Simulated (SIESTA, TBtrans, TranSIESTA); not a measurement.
# Transport through H2 in line between two Pt chains (relaxed at zero bias, lead layers held), part 3 of 3

The experiment to be met: platinum break junctions in hydrogen at 4.2 K show a sharp histogram peak just below 1 G0, assigned to one H2 molecule in the contact (Measurement of the conductance of a hydrogen molecule (2002), arXiv cond-mat/0208407). Aim: the current through H2 in line between two Pt chains (relaxed at zero bias, lead layers held) as the bias grows, with the potential solved under bias. The current runs along the third cell vector; the first and last atoms are layers of the leads.

SIESTA 5.4.2, TranSIESTA 5.4.2 and TBtrans 5.4.2; PBE, numerical atomic orbitals (DZP), PseudoDojo norm-conserving files converted to PSML; Green functions with half-infinite leads (the session's first sound run).

So far. Step 10 (Self-consistent junction under bias, bias -0.9 V): The open region is not held to a fixed charge; it ends 0.023 electron over neutrality, which is small. The potential overshoots the leads' levels inside the junction. Step 12 (Transmission and current under bias, bias -0.9 V): The current is -53.2 μA for both spins, so I/V is 0.763 G0. TBtrans prints one spin, half of that. It rests on the potential of the step before, which overshoots the leads' levels, so it shares that doubt.

## Step 15: Self-consistent junction, 0 V: xc = "DRSLL" and eta = 1e-05

This step: DRSLL, numerical atomic orbitals (DZP), PseudoDojo norm-conserving files converted to PSML; open system by non-equilibrium Green functions (TranSIESTA 5.4.2).

Changed here: functional DRSLL, eta 1.00e-5 eV. The functional moves the levels of the channel against the Fermi level. The pseudopotentials stay those of the first functional, a mismatch that the program tolerates. The electrode was run again at this level first.

File DEV.fdf:

```
SystemLabel DEV
NumberOfAtoms 14
NumberOfSpecies 2
%block ChemicalSpeciesLabel
  1 78 Pt
  2 1 H
%endblock ChemicalSpeciesLabel
LatticeConstant 1.0 Ang
%block LatticeVectors
  9.000000 0.000000 0.000000
  0.000000 9.000000 0.000000
  0.000000 0.000000 30.155600
%endblock LatticeVectors
AtomicCoordinatesFormat Ang
%block AtomicCoordinatesAndAtomicSpecies
  4.500000 4.500000 1.200000 1
  4.500000 4.500000 3.600000 1
  4.500000 4.500000 6.000000 1
  4.500000 4.500000 8.400000 1
  4.500000 4.500000 10.693269 1
  4.500000 4.500000 13.014258 1
  4.500000 4.500000 14.631070 2
  4.500000 4.500000 15.524540 2
  4.500000 4.500000 17.141349 1
  4.500000 4.500000 19.462319 1
  4.500000 4.500000 21.755600 1
  4.500000 4.500000 24.155600 1
  4.500000 4.500000 26.555600 1
  4.500000 4.500000 28.955600 1
%endblock AtomicCoordinatesAndAtomicSpecies
XC.Functional VDW
XC.Authors DRSLL
PAO.BasisSize DZP
PAO.EnergyShift 0.01 Ry
PAO.SplitNorm 0.15
Mesh.Cutoff 300 Ry
ElectronicTemperature 300 K
Spin non-polarized
MaxSCFIterations 200
SCF.MustConverge true
SCF.DM.Tolerance 0.002
SCF.H.Tolerance 0.03 eV
TS.SCF.DM.Tolerance 0.0001
TS.SCF.H.Tolerance 2.205e-04 Ry
SCF.Mixer.Method Pulay
SCF.Mixer.Weight 0.1
SCF.Mixer.History 10
WriteMullikenPop 1
%block kgrid.MonkhorstPack
  1 0 0 0.0
  0 1 0 0.0
  0 0 5 0.0
%endblock kgrid.MonkhorstPack
%block TS.Elecs
  Left
  Right
%endblock TS.Elecs
%block TS.Elec.Left
  HS ELEC.TSHS
  DM-init bulk
  chemical-potential Left
  semi-inf-direction -A3
  electrode-position 1
  bulk true
  Eta 1e-05 eV
  Out-of-core true
  tbt.Out-of-core false
%endblock TS.Elec.Left
%block TS.Elec.Right
  HS ELEC.TSHS
  DM-init bulk
  chemical-potential Right
  semi-inf-direction +A3
  electrode-position end -1
  bulk true
  Eta 1e-05 eV
  Out-of-core true
  tbt.Out-of-core false
%endblock TS.Elec.Right
%block TS.ChemPots
  Left
  Right
%endblock TS.ChemPots
%block TS.ChemPot.Left
  mu V/2
  contour.eq
    begin
      C-Left
      T-Left
    end
%endblock TS.ChemPot.Left
%block TS.Contour.C-Left
  part circle
  from -120.0 eV + V/2 to -10 kT + V/2
  points 40
  method g-legendre
%endblock TS.Contour.C-Left
%block TS.Contour.T-Left
  part tail
  from prev to inf
  points 10
  method g-fermi
%endblock TS.Contour.T-Left
%block TS.ChemPot.Right
  mu -V/2
  contour.eq
    begin
      C-Right
      T-Right
    end
%endblock TS.ChemPot.Right
%block TS.Contour.C-Right
  part circle
  from -120.0 eV - V/2 to -10 kT - V/2
  points 40
  method g-legendre
%endblock TS.Contour.C-Right
%block TS.Contour.T-Right
  part tail
  from prev to inf
  points 10
  method g-fermi
%endblock TS.Contour.T-Right
TS.Elecs.Neglect.Principal true
TS.Contours.Eq.Pole 2.5 eV
%block TS.Contours.nEq
  neq
%endblock TS.Contours.nEq
%block TS.Contour.nEq.neq
  part line
  from -|V|/2 - 5 kT to |V|/2 + 5 kT
  delta 0.02 eV
  method mid-rule
%endblock TS.Contour.nEq.neq
SaveElectrostaticPotential true
DM.UseSaveDM true
SolutionMethod transiesta
TS.Voltage 0 eV
TS.SCF.dQ.Converge false
TS.Contours.nEq.Eta 0.005 eV
```

Started as:

```bash
$ OMP_NUM_THREADS=1 mpirun -n 4 siesta DEV.fdf > main.v0.scf0.out
```

Wall time 5.6 min (4 MPI ranks of Arm Neoverse V2, shared host); peak memory 2.1 GiB.

This step gave:

```yaml
excess_charge_of_the_open_region: 0.0241 e
```

The open region is not held to a fixed charge; it ends 0.024 electron over neutrality, which is small. The largest force on an atom between the electrode layers and over 3 Å from them is 0.45 eV/Å.

## Step 16: Transmission at zero bias: xc = "DRSLL" and eta = 1e-05

This step: DRSLL, numerical atomic orbitals (DZP), PseudoDojo norm-conserving files converted to PSML; open system by non-equilibrium Green functions (TBtrans 5.4.2).

File TBT.fdf:

```
TS.Voltage 0 eV
%block TBT.k
  1 0 0 0.0
  0 1 0 0.0
  0 0 1 0.0
%endblock TBT.k
%block TBT.Contour.line
  from -2.0125 eV to 2.0125 eV
  delta 0.025 eV
  method mid-rule
%endblock TBT.Contour.line
TBT.T.Bulk true
TBT.DOS.Gf true
TBT.T.Eig 3
TBT.Elecs.Eta 1e-05 eV
TBT.DOS.A true
TBT.Current.Orb true
%include DEV.fdf
```

Started as:

```bash
$ OMP_NUM_THREADS=1 mpirun -n 4 tbtrans TBT.fdf > main.v0.tbt0.out
```

Elapsed: 2.9 s, on 4 MPI ranks; peak memory 0.2 GiB.

Numbers from this step:

- transmission at the Fermi level: 0.9442
- open channels of the lead: 4.000
- conductance: 0.9455 G₀
- thermopower: -1.991 μV/K

One spin. Transmission against energy, zero at the Fermi level:

energy (eV), transmission and a bar from the least value:
```
   -2.000       0.99 #######################
   -1.800       1.02 #########################
   -1.750       1.02 #########################
   -1.600       1.03 #########################
   -1.400       1.03 ##########################
   -1.200       1.04 ##########################
   -1.150       1.04 ##########################
   -1.000       1.04 ##########################
   -0.800       1.02 ########################
   -0.600       0.97 #####################
   -0.400       0.93 #################
   -0.200       0.91 ################
    0.000       0.94 ###################
    0.200       1.02 #########################
    0.275       1.09 ##############################
    0.400       0.71 
    0.600       0.94 ##################
    0.700       1.08 ##############################
    0.800       0.89 ##############
    1.000       0.95 ###################
    1.200       0.98 ######################
    1.400       1.00 #######################
    1.600       1.00 #######################
    1.800       1.00 #######################
    2.000       1.00 #######################
```

The conductance is 0.945 G0, 0.56 % over that of the case first run. The largest eigenchannels at the Fermi level pass 0.89, 0.024 and 0.024.

## Step 17: The I-V curve, case functional DRSLL, eta 1.00e-5 eV

This step: DRSLL, numerical atomic orbitals (DZP), PseudoDojo norm-conserving files converted to PSML; open system by non-equilibrium Green functions (SIESTA post-processed).

The current through one cell, both spins by bias:

```
bias (V)  self-consistent (μA)  from the zero-bias transmission (μA)
   0.000                     0                                     0
  -0.300                 -22.3                                 -22.1
  -0.600                 -38.3                                 -44.3
```

## Step 18: What came out

| Item | Value |
| --- | --- |
| conductance, first run | 0.940 G₀ |
| conductance, functional DRSLL, eta 1.00e-5 eV | 0.945 G₀ |
| largest force component left on a free atom in the relaxation shown, at its settings | 0.0309 eV/Å |
| current at -0.9 V, first run | -53.2 μA |
| current at -0.6 V, functional DRSLL, eta 1.00e-5 eV | -38.3 μA |

In words: The junction conducts 0.940 G0 at zero bias and carries -53.2 μA at -0.9 V. Against the experiment, the case first run gives 0.940 G0, which agrees. A histogram averages over many geometries, of which this is one. In the case first run the junction passes 24 % of what the lead's channels allow. At -0.9 V the self-consistent current is 0.83 times what the zero-bias transmission gives. Under bias the potential overshoots the leads' levels inside the junction. No spin polarisation was allowed, although thin structures of Pt can carry moments. The leads are evenly spaced chains of single atoms, an idealisation: real ones can dimerise or buckle, and some carry moments. Spin-orbit coupling is left out. Of the session's 19 records, 5 are not shown: repeated electrode runs and relaxations, cycles of the same form as earlier ones, some side tests of settings, or summaries that rest on unsound runs.

[Logs are printed without paths, hosts, clocks, repeated set-up lines and the standing remarks that a program may print on its own settings, such as how far it seeks lower states.]

[Hosts, paths, dates, database ids (printed as entryN), source tags and the programs' standing remarks are cut or masked in the printed files.]
